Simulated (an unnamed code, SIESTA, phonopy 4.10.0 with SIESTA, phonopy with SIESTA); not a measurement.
# ZrO2 (Cubic zirconia): what a setting does to phonons from forces, part 2 of 3

Wanted: convergence of finite-displacement phonons of ZrO2 (Cubic zirconia).

unnamed code; DFT PBE, scalar-relativistic, plane waves, PAW (first level; the others are named where they enter).

So far, highest optical zone-centre mode (no LO-TO term) (cm⁻¹): step 5 (reference phonons by linear response) 549.

The database entry behind the starting cell differs from later determinations by our own check (about 0.5 % short), so it need not match the best structure at ambient conditions.

## (6) Forces on displaced atoms, cutoff 600 Ry

At the zone centre all cells move alike, so single atoms of the unit cell are moved, by 0.02 Å along the few directions that symmetry leaves unlike. Strictly confined atomic orbitals (DZP) keep the basis small; forces then carry an error of the basis and a ripple from the real-space grid.

This step: DFT PBE, numerical atomic orbitals (DZP), PseudoDojo norm-conserving pseudopotentials converted to PSML (SIESTA 5.4.2).

File forces.py:

```python
import os
import numpy as np
from ase.io import read, write
from ase.units import Rydberg
from ase.calculators.siesta import Siesta
from ase.calculators.siesta.parameters import Species
from glob import glob

def calculator(label):
    return Siesta(label='siesta', directory=label, command='mpirun -n 2 siesta < PREFIX.fdf > PREFIX.out', xc='PBE', basis_set='DZP',
                  energy_shift=0.005 * Rydberg, mesh_cutoff=600 * Rydberg, spin='non-polarized', pseudo_path=os.path.abspath('pseudo'), symlink_pseudos=True,
                  species=[Species(symbol=e, basis_set='DZP', pseudopotential=e + '.psml') for e in ['Zr', 'O']],
                  fdf_arguments={'kgrid.MonkhorstPack': ['8 0 0 0.0', '0 8 0 0.0', '0 0 8 0.0'], 'SCF.DM.Tolerance': 1e-6, 'MaxSCFIterations': 200, 'SCF.MustConverge': True,
                                 'ElectronicTemperature': '0.01 eV', 'SCF.Mixer.Weight': 0.2, 'SCF.Mixer.History': 8, 'Diag.ParallelOverK': True})

forces = []
for name in sorted(glob('POSCAR-*')):
    atoms = read(name, format='vasp')
    atoms.calc = calculator(name.replace('POSCAR', 'disp'))
    forces.append(atoms.get_forces())
    print(name, 'energy', round(atoms.get_potential_energy(), 6), 'eV  largest force', round(float(abs(forces[-1]).max()), 5), 'eV/A', flush=True)
np.save('forces.npy', np.array(forces))
```

File POSCAR:

```
Zr O 
 1.0000000000000000
    -2.5579041824000002    0.0000000000000000    2.5579041824000002
     0.0000000000000000    2.5579041824000002    2.5579041824000002
    -2.5579041824000002    2.5579041824000002    0.0000000000000000
 Zr  O  
   1   2
Direct
 -0.0000000000000000  0.0000000000000000 -0.0000000000000000
  0.7500000000000000  0.7500000000000000  0.7500000000000000
  0.2500000000000000  0.2500000000000000  0.2500000000000000
```

File displace.py:

```python
import phonopy
from phonopy.interface.calculator import read_crystal_structure, write_supercells_with_displacements

cell, info = read_crystal_structure('POSCAR', interface_mode='vasp')
ph = phonopy.Phonopy(cell, supercell_matrix=[1, 1, 1], primitive_matrix='P')
ph.generate_displacements(distance=0.02)
write_supercells_with_displacements('vasp', ph.supercell, ph.supercells_with_displacements)
ph.save('phonopy_disp.yaml')
print(len(ph.supercells_with_displacements), 'displaced supercells of', len(ph.supercell), 'atoms')
```

On the command line:

```console
$ python displace.py
$ python forces.py
```

Output:

```text
POSCAR-001 energy -2282.120916 eV  largest force 0.08997 eV/A
POSCAR-002 energy -2282.11996 eV  largest force 0.157 eV/A
```

Worked out from the results:

```
net force left over, by displaced cell : 0.00365, 9.00e-4 eV/Å
```

The largest force components lie between 0.090 and 0.16 eV/Å.

## (7) Force constants by phonopy, cutoff 600 Ry

Forces over shifts give the constants, symmetry fills in the rest, and the drift of the forces is removed so that the acoustic modes vanish at Γ.

File phonons.py:

```python
import numpy as np
import phonopy

ph = phonopy.load('phonopy_disp.yaml', produce_fc=False, is_nac=False)
f = np.load('forces.npy')
ph.forces = f - f.mean(axis=1, keepdims=True)
ph.produce_force_constants()
ph.symmetrize_force_constants()
ph.run_qpoints([[0, 0, 0]])
print('THz', np.round(ph.qpoints.frequencies[0], 3))
ph.set_irreps([0, 0, 0], degeneracy_tolerance=0.05)
ph.show_irreps()
```

On the command line:

```console
$ python phonons.py
```

Output:

```text
THz [-0.     0.     0.     8.017  8.017  8.017 17.077 17.077 17.077]

-------------------------------
  Irreducible representations
-------------------------------
q-point: [0. 0. 0.]
Point group: m-3m
Point group at q-point: m-3m

Original rotation matrices:

     1         2         3         4         5         6
 --------  --------  --------  --------  --------  --------
  1  0  0  -1  0  0   1  1  1  -1 -1 -1   0  1  0   0 -1  0
  0  1  0   0 -1  0   0  0 -1   0  0  1   1  0  0  -1  0  0
  0  0  1   0  0 -1  -1  0  0   1  0  0  -1 -1 -1   1  1  1

     7         8         9        10        11        12
 --------  --------  --------  --------  --------  --------
  0  0 -1   0  0  1   0  0  1   0  0 -1  -1  0  0   1  0  0
  1  1  1  -1 -1 -1  -1 -1 -1   1  1  1   0 -1  0   0  1  0
  0 -1  0   0  1  0   1  0  0  -1  0  0   1  1  1  -1 -1 -1

    13        14        15        16        17        18
 --------  --------  --------  --------  --------  --------
 -1 -1 -1   1  1  1   0 -1  0   0  1  0   0  0  1   0  0 -1
  0  0  1   0  0 -1  -1  0  0   1  0  0   0  1  0   0 -1  0
  0  1  0   0 -1  0   0  0 -1   0  0  1  -1 -1 -1   1  1  1

    19        20        21        22        23        24
 --------  --------  --------  --------  --------  --------
 -1  0  0   1  0  0  -1 -1 -1   1  1  1   0 -1  0   0  1  0
  0  0 -1   0  0  1   1  0  0  -1  0  0   1  1  1  -1 -1 -1
  0 -1  0   0  1  0   0  0  1   0  0 -1  -1  0  0   1  0  0

    25        26        27        28        29        30
 --------  --------  --------  --------  --------  --------
  1  0  0  -1  0  0   1  1  1  -1 -1 -1   0  1  0   0 -1  0
 -1 -1 -1   1  1  1   0 -1  0   0  1  0   0  0  1   0  0 -1
  0  1  0   0 -1  0   0  0 -1   0  0  1   1  0  0  -1  0  0

    31        32        33        34        35        36
 --------  --------  --------  --------  --------  --------
  0  0 -1   0  0  1  -1 -1 -1   1  1  1   0 -1  0   0  1  0
[...]
37        38        39        40        41        42
 --------  --------  --------  --------  --------  --------
[...]
43        44        45        46        47        48
 --------  --------  --------  --------  --------  --------
[...]
Transformation matrix:

-0.500  0.000 -0.500
 0.000  0.500  0.500
 0.500  0.500  0.000

Rotation matrices after transformation matrix:

     E         i        C4        S4       C4^2       sgh
 --------  --------  --------  --------  --------  --------
[...]
C4        S4       C4^2       sgh       C2        sgd
 --------  --------  --------  --------  --------  --------
[...]
C4^2       sgh       C2        sgd       C3        S6
 --------  --------  --------  --------  --------  --------
[...]
C2        sgd       C3        S6        C4        S4
 --------  --------  --------  --------  --------  --------
[...]
C3        S6        C2        sgd       C3        S6
 --------  --------  --------  --------  --------  --------
[...]
C4        S4        C3        S6        C4        S4
 --------  --------  --------  --------  --------  --------
[...]
0  1  0   0 -1  0   0  0  1   0  0 -1   0  0  1   0  0 -1
  1  0  0  -1  0  0   1  0  0  -1  0  0   0 -1  0   0  1  0

    C3        S6        C2        sgd       C3        S6
 --------  --------  --------  --------  --------  --------
  0 -1  0   0  1  0  -1  0  0   1  0  0   0 -1  0   0  1  0
  0  0  1   0  0 -1   0  0  1   0  0 -1   0  0 -1   0  0  1
 -1  0  0   1  0  0   0  1  0   0 -1  0   1  0  0  -1  0  0

    C2        sgd       C3        S6        C4        S4
 --------  --------  --------  --------  --------  --------
 -1  0  0   1  0  0   0  1  0   0 -1  0   1  0  0  -1  0  0
  0  0 -1   0  0  1   0  0 -1   0  0  1   0  0 -1   0  0  1
  0 -1  0   0  1  0  -1  0  0   1  0  0   0  1  0   0 -1  0

Character table:

  1 (   0.000): T1u
    ( 3,   0.0) ( 3, 180.0) ( 1,   0.0) ( 1, 180.0) ( 1, 180.0) ( 1,   0.0)
    ( 1,   0.0) ( 1, 180.0) ( 1, 180.0) ( 1,   0.0) ( 1, 180.0) ( 1,   0.0)
    ( 1, 180.0) ( 1,   0.0) ( 1, 180.0) ( 1,   0.0) ( 0,   0.0) ( 0,   0.0)
    ( 1, 180.0) ( 1,   0.0) ( 0,   0.0) ( 0,   0.0) ( 1,   0.0) ( 1, 180.0)
    ( 0,   0.0) ( 0,   0.0) ( 1, 180.0) ( 1,   0.0) ( 0,   0.0) ( 0,   0.0)
    ( 1,   0.0) ( 1, 180.0) ( 0,   0.0) ( 0,   0.0) ( 1,   0.0) ( 1, 180.0)
    ( 0,   0.0) ( 0,   0.0) ( 1, 180.0) ( 1,   0.0) ( 0,   0.0) ( 0,   0.0)
    ( 1, 180.0) ( 1,   0.0) ( 0,   0.0) ( 0,   0.0) ( 1,   0.0) ( 1, 180.0)

  4 (   8.017): T1u
    ( 3,   0.0) ( 3, 180.0) ( 1,   0.0) ( 1, 180.0) ( 1, 180.0) ( 1,   0.0)
    ( 1,   0.0) ( 1, 180.0) ( 1, 180.0) ( 1,   0.0) ( 1, 180.0) ( 1,   0.0)
    ( 1, 180.0) ( 1,   0.0) ( 1, 180.0) ( 1,   0.0) ( 0,   0.0) ( 0,   0.0)
    ( 1, 180.0) ( 1,   0.0) ( 0,   0.0) ( 0,   0.0) ( 1,   0.0) ( 1, 180.0)
    ( 0,   0.0) ( 0,   0.0) ( 1, 180.0) ( 1,   0.0) ( 0,   0.0) ( 0,   0.0)
    ( 1,   0.0) ( 1, 180.0) ( 0,   0.0) ( 0,   0.0) ( 1,   0.0) ( 1, 180.0)
    ( 0,   0.0) ( 0,   0.0) ( 1, 180.0) ( 1,   0.0) ( 0,   0.0) ( 0,   0.0)
    ( 1, 180.0) ( 1,   0.0) ( 0,   0.0) ( 0,   0.0) ( 1,   0.0) ( 1, 180.0)

  7 (  17.077): T2g
    ( 3,   0.0) ( 3,   0.0) ( 1, 180.0) ( 1, 180.0) ( 1, 180.0) ( 1, 180.0)
    ( 1, 180.0) ( 1, 180.0) ( 1, 180.0) ( 1, 180.0) ( 1,   0.0) ( 1,   0.0)
    ( 1, 180.0) ( 1, 180.0) ( 1,   0.0) ( 1,   0.0) ( 0,   0.0) ( 0,   0.0)
    ( 1,   0.0) ( 1,   0.0) ( 0,   0.0) ( 0,   0.0) ( 1, 180.0) ( 1, 180.0)
    ( 0,   0.0) ( 0,   0.0) ( 1,   0.0) ( 1,   0.0) ( 0,   0.0) ( 0,   0.0)
    ( 1, 180.0) ( 1, 180.0) ( 0,   0.0) ( 0,   0.0) ( 1, 180.0) ( 1, 180.0)
    ( 0,   0.0) ( 0,   0.0) ( 1,   0.0) ( 1,   0.0) ( 0,   0.0) ( 0,   0.0)
    ( 1,   0.0) ( 1,   0.0) ( 0,   0.0) ( 0,   0.0) ( 1, 180.0) ( 1, 180.0)
```

Worked out from the results:

```
highest optical zone-centre mode (no LO-TO term) : 569.6 cm⁻¹
lowest optical zone-centre mode                  : 267.4 cm⁻¹
```

No LO-TO term; unit eigenvectors of the mass-weighted matrix. The modes at Γ (shares of kinetic energy by element, %):

| mode | frequency (cm⁻¹) | symmetry | Zr % | O % |
| --- | --- | --- | --- | --- |
| 1 | 0.0 | T1u | 74 | 26 |
| 2 | 0.0 | T1u | 74 | 26 |
| 3 | 0.0 | T1u | 74 | 26 |
| 4 | 267.4 | T1u | 26 | 74 |
| 5 | 267.4 | T1u | 26 | 74 |
| 6 | 267.4 | T1u | 26 | 74 |
| 7 | 569.6 | T2g | 0 | 100 |
| 8 | 569.6 | T2g | 0 | 100 |
| 9 | 569.6 | T2g | 0 | 100 |

Displacements in mode 6 (267.4 cm⁻¹), the largest set to 1:
```
Zr1  0.00 -0.05 -0.35
O2   0.00  0.15  1.00
O3   0.00  0.15  1.00
```

Displacements in mode 9 (569.6 cm⁻¹), the largest set to 1:
```
Zr1  0.00  0.00  0.00
O2   0.12  0.38  1.00
O3  -0.12 -0.38 -1.00
```

The highest optical mode goes from 549 cm⁻¹ in the first run to 570 cm⁻¹ in the same cell.

## (8) The two compared: unnamed-code PBE and SIESTA PBE DZP, grid 600 Ry

Both runs label their modes, so like is set beside like.

Worked out from the results:

```
root-mean-square difference : 36.89 cm⁻¹
largest difference          : 47.8 cm⁻¹
```

Optical modes, paired by symmetry label. Frequencies side by side, by row:

| q (reciprocal lattice) | mode | unnamed-code PBE (cm⁻¹) | SIESTA PBE DZP, grid 600 Ry (cm⁻¹) |
| --- | --- | --- | --- |
| 0 0 0 | 4 | 219.6 | 267.4 |
| 0 0 0 | 5 | 219.6 | 267.4 |
| 0 0 0 | 6 | 219.6 | 267.4 |
| 0 0 0 | 7 | 548.7 | 569.6 |
| 0 0 0 | 8 | 548.7 | 569.6 |
| 0 0 0 | 9 | 548.7 | 569.6 |

The largest difference on the solved modes is 47.8 cm⁻¹, 8.7 % of the first level's highest frequency, on a mode that goes from 220 to 267 cm⁻¹.

## (9) Forces on displaced atoms, cutoff 80 Ry

The cutoff sets the plane-wave basis or, with atomic orbitals, the real-space grid on which the energy ripples as atoms move; second derivatives magnify both errors, so it is scanned.

Edit forces.py of step 6 so:

```diff
@@ -10,3 +10,3 @@
     return Siesta(label='siesta', directory=label, command='mpirun -n 2 siesta < PREFIX.fdf > PREFIX.out', xc='PBE', basis_set='DZP',
-                  energy_shift=0.005 * Rydberg, mesh_cutoff=600 * Rydberg, spin='non-polarized', pseudo_path=os.path.abspath('pseudo'), symlink_pseudos=True,
+                  energy_shift=0.005 * Rydberg, mesh_cutoff=80 * Rydberg, spin='non-polarized', pseudo_path=os.path.abspath('pseudo'), symlink_pseudos=True,
                   species=[Species(symbol=e, basis_set='DZP', pseudopotential=e + '.psml') for e in ['Zr', 'O']],
```

POSCAR is that of step 6.

displace.py is that of step 6.

On the command line:

```console
$ python displace.py
$ python forces.py
```

Output:

```text
POSCAR-001 energy -2282.573375 eV  largest force 0.08533 eV/A
POSCAR-002 energy -2282.56027 eV  largest force 0.97887 eV/A
```

The largest force components lie between 0.085 and 0.98 eV/Å. The forces don't sum to zero: up to 0.82 eV/Å is left over, a ripple of the grid that the frequencies inherit.

## (10) From forces to phonons, cutoff 80 Ry

phonons.py is that of step 7.

On the command line:

```console
$ python phonons.py
```

Output:

```text
THz [ 0.     0.     0.    13.906 13.906 13.906 34.428 34.428 34.428]

-------------------------------
  Irreducible representations
-------------------------------
q-point: [0. 0. 0.]
Point group: m-3m
Point group at q-point: m-3m

Original rotation matrices:

     1         2         3         4         5         6
 --------  --------  --------  --------  --------  --------
  1  0  0  -1  0  0   1  1  1  -1 -1 -1   0  1  0   0 -1  0
  0  1  0   0 -1  0   0  0 -1   0  0  1   1  0  0  -1  0  0
  0  0  1   0  0 -1  -1  0  0   1  0  0  -1 -1 -1   1  1  1

     7         8         9        10        11        12
 --------  --------  --------  --------  --------  --------
[...]
13        14        15        16        17        18
 --------  --------  --------  --------  --------  --------
[...]
37        38        39        40        41        42
[...]
43        44        45        46        47        48
[...]
Transformation matrix:

-0.500  0.000 -0.500
 0.000  0.500  0.500
 0.500  0.500  0.000

[...]
C4        S4       C4^2       sgh       C2        sgd
[...]
C4^2       sgh       C2        sgd       C3        S6
[...]
C2        sgd       C3        S6        C4        S4
[...]
C3        S6        C2        sgd       C3        S6
[...]
C4        S4        C3        S6        C4        S4
[...]
C3        S6        C2        sgd       C3        S6
 --------  --------  --------  --------  --------  --------
[...]
C2        sgd       C3        S6        C4        S4
 --------  --------  --------  --------  --------  --------
[...]
0  0 -1   0  0  1   0  0 -1   0  0  1   0  0 -1   0  0  1
  0 -1  0   0  1  0  -1  0  0   1  0  0   0  1  0   0 -1  0

Character table:

  1 (  -0.000): T1u
    ( 3,   0.0) ( 3, 180.0) ( 1,   0.0) ( 1, 180.0) ( 1, 180.0) ( 1,   0.0)
    ( 1,   0.0) ( 1, 180.0) ( 1, 180.0) ( 1,   0.0) ( 1, 180.0) ( 1,   0.0)
    ( 1, 180.0) ( 1,   0.0) ( 1, 180.0) ( 1,   0.0) ( 0,   0.0) ( 0,   0.0)
[...]
4 (  13.906): T1u
[...]
7 (  34.428): T2g
[...]
( 0,   0.0) ( 0,   0.0) ( 1,   0.0) ( 1,   0.0) ( 0,   0.0) ( 0,   0.0)
    ( 1,   0.0) ( 1,   0.0) ( 0,   0.0) ( 0,   0.0) ( 1, 180.0) ( 1, 180.0)
```

The highest optical mode goes from 549 cm⁻¹ in the first run to 1148 cm⁻¹ in the same cell.

## (11) The two compared: unnamed-code PBE and SIESTA PBE DZP, grid 80 Ry

Numbers from this step:

| Property | Result |
| --- | --- |
| root-mean-square difference | 457.9 cm⁻¹ |
| largest difference | 599.7 cm⁻¹ |

Optical modes, paired by symmetry label. Frequencies side by side, by row:

| q (reciprocal lattice) | mode | unnamed-code PBE (cm⁻¹) | SIESTA PBE DZP, grid 80 Ry (cm⁻¹) |
| --- | --- | --- | --- |
| 0 0 0 | 4 | 219.6 | 463.8 |
| 0 0 0 | 5 | 219.6 | 463.8 |
| 0 0 0 | 6 | 219.6 | 463.8 |
| 0 0 0 | 7 | 548.7 | 1148 |
| 0 0 0 | 8 | 548.7 | 1148 |
| 0 0 0 | 9 | 548.7 | 1148 |

The largest difference on the solved modes is 599.7 cm⁻¹, 109 % of the first level's highest frequency, on a mode that goes from 549 to 1148 cm⁻¹.

## (12) Forces on displaced atoms, cutoff 150 Ry

Edit forces.py of step 9 so:

```diff
@@ -10,3 +10,3 @@
     return Siesta(label='siesta', directory=label, command='mpirun -n 2 siesta < PREFIX.fdf > PREFIX.out', xc='PBE', basis_set='DZP',
-                  energy_shift=0.005 * Rydberg, mesh_cutoff=80 * Rydberg, spin='non-polarized', pseudo_path=os.path.abspath('pseudo'), symlink_pseudos=True,
+                  energy_shift=0.005 * Rydberg, mesh_cutoff=150 * Rydberg, spin='non-polarized', pseudo_path=os.path.abspath('pseudo'), symlink_pseudos=True,
                   species=[Species(symbol=e, basis_set='DZP', pseudopotential=e + '.psml') for e in ['Zr', 'O']],
```

POSCAR is that of step 9.

displace.py is that of step 9.

On the command line:

```console
$ python displace.py
$ python forces.py
```

Output:

```text
POSCAR-001 energy -2282.120009 eV  largest force 0.08932 eV/A
POSCAR-002 energy -2282.119582 eV  largest force 0.12258 eV/A
```

The largest force components lie between 0.089 and 0.12 eV/Å. The forces don't sum to zero: up to 0.033 eV/Å is left over, a ripple of the grid that the frequencies inherit.

## (13) From forces to phonons, cutoff 150 Ry

phonons.py is that of step 10.

On the command line:

```console
$ python phonons.py
```

Output:

```text
THz [-0.    -0.     0.     7.663  7.663  7.663 15.919 15.919 15.919]

-------------------------------
  Irreducible representations
-------------------------------
q-point: [0. 0. 0.]
Point group: m-3m
Point group at q-point: m-3m

Original rotation matrices:

     1         2         3         4         5         6
 --------  --------  --------  --------  --------  --------
  1  0  0  -1  0  0   1  1  1  -1 -1 -1   0  1  0   0 -1  0
  0  1  0   0 -1  0   0  0 -1   0  0  1   1  0  0  -1  0  0
  0  0  1   0  0 -1  -1  0  0   1  0  0  -1 -1 -1   1  1  1

     7         8         9        10        11        12
 --------  --------  --------  --------  --------  --------
[...]
13        14        15        16        17        18
 --------  --------  --------  --------  --------  --------
[...]
37        38        39        40        41        42
[...]
43        44        45        46        47        48
[...]
Transformation matrix:

-0.500  0.000 -0.500
 0.000  0.500  0.500
 0.500  0.500  0.000

[...]
C4        S4       C4^2       sgh       C2        sgd
[...]
C4^2       sgh       C2        sgd       C3        S6
[...]
C2        sgd       C3        S6        C4        S4
[...]
C3        S6        C2        sgd       C3        S6
[...]
C4        S4        C3        S6        C4        S4
[...]
C3        S6        C2        sgd       C3        S6
 --------  --------  --------  --------  --------  --------
[...]
C2        sgd       C3        S6        C4        S4
 --------  --------  --------  --------  --------  --------
[...]
0  0 -1   0  0  1   0  0 -1   0  0  1   0  0 -1   0  0  1
  0 -1  0   0  1  0  -1  0  0   1  0  0   0  1  0   0 -1  0

Character table:

  1 (  -0.000): T1u
    ( 3,   0.0) ( 3, 180.0) ( 1,   0.0) ( 1, 180.0) ( 1, 180.0) ( 1,   0.0)
    ( 1,   0.0) ( 1, 180.0) ( 1, 180.0) ( 1,   0.0) ( 1, 180.0) ( 1,   0.0)
    ( 1, 180.0) ( 1,   0.0) ( 1, 180.0) ( 1,   0.0) ( 0,   0.0) ( 0,   0.0)
[...]
4 (   7.663): T1u
[...]
7 (  15.919): T2g
[...]
( 0,   0.0) ( 0,   0.0) ( 1,   0.0) ( 1,   0.0) ( 0,   0.0) ( 0,   0.0)
    ( 1,   0.0) ( 1,   0.0) ( 0,   0.0) ( 0,   0.0) ( 1, 180.0) ( 1, 180.0)
```

The highest optical mode goes from 549 cm⁻¹ in the first run to 531 cm⁻¹ in the same cell.

## (14) Side by side: unnamed-code PBE and SIESTA PBE DZP, grid 150 Ry

Worked out from the results:

```
root-mean-square difference : 28.37 cm⁻¹
largest difference          : 36 cm⁻¹
```

Optical modes, paired by symmetry label. Frequencies side by side, by row:

| q (reciprocal lattice) | mode | unnamed-code PBE (cm⁻¹) | SIESTA PBE DZP, grid 150 Ry (cm⁻¹) |
| --- | --- | --- | --- |
| 0 0 0 | 4 | 219.6 | 255.6 |
| 0 0 0 | 5 | 219.6 | 255.6 |
| 0 0 0 | 6 | 219.6 | 255.6 |
| 0 0 0 | 7 | 548.7 | 531 |
| 0 0 0 | 8 | 548.7 | 531 |
| 0 0 0 | 9 | 548.7 | 531 |

The largest difference on the solved modes is 36.0 cm⁻¹, 6.6 % of the first level's highest frequency, on a mode that goes from 220 to 256 cm⁻¹.

## (15) Displaced cells, cutoff 250 Ry

Edit forces.py of step 12 so:

```diff
@@ -10,3 +10,3 @@
     return Siesta(label='siesta', directory=label, command='mpirun -n 2 siesta < PREFIX.fdf > PREFIX.out', xc='PBE', basis_set='DZP',
-                  energy_shift=0.005 * Rydberg, mesh_cutoff=150 * Rydberg, spin='non-polarized', pseudo_path=os.path.abspath('pseudo'), symlink_pseudos=True,
+                  energy_shift=0.005 * Rydberg, mesh_cutoff=250 * Rydberg, spin='non-polarized', pseudo_path=os.path.abspath('pseudo'), symlink_pseudos=True,
                   species=[Species(symbol=e, basis_set='DZP', pseudopotential=e + '.psml') for e in ['Zr', 'O']],
```

POSCAR is that of step 12.

displace.py is that of step 12.

On the command line:

```console
$ python displace.py
$ python forces.py
```

Output:

```text
POSCAR-001 energy -2282.115754 eV  largest force 0.0702 eV/A
POSCAR-002 energy -2282.114425 eV  largest force 0.15956 eV/A
```

The largest force components lie between 0.070 and 0.16 eV/Å. The forces don't sum to zero: up to 0.018 eV/Å is left over, a ripple of the grid that the frequencies inherit.

(Continued in part 3 of 3.)

[Host names and launcher messages were left out of these logs when they were recorded.]

[Logs are printed without paths, hosts, clocks, repeated set-up lines and the standing remarks that a program may print on its own settings, such as how far it seeks lower states.]

[Hosts, paths, dates, database ids (printed as entryN), source tags and the programs' standing remarks are cut or masked in the printed files.]
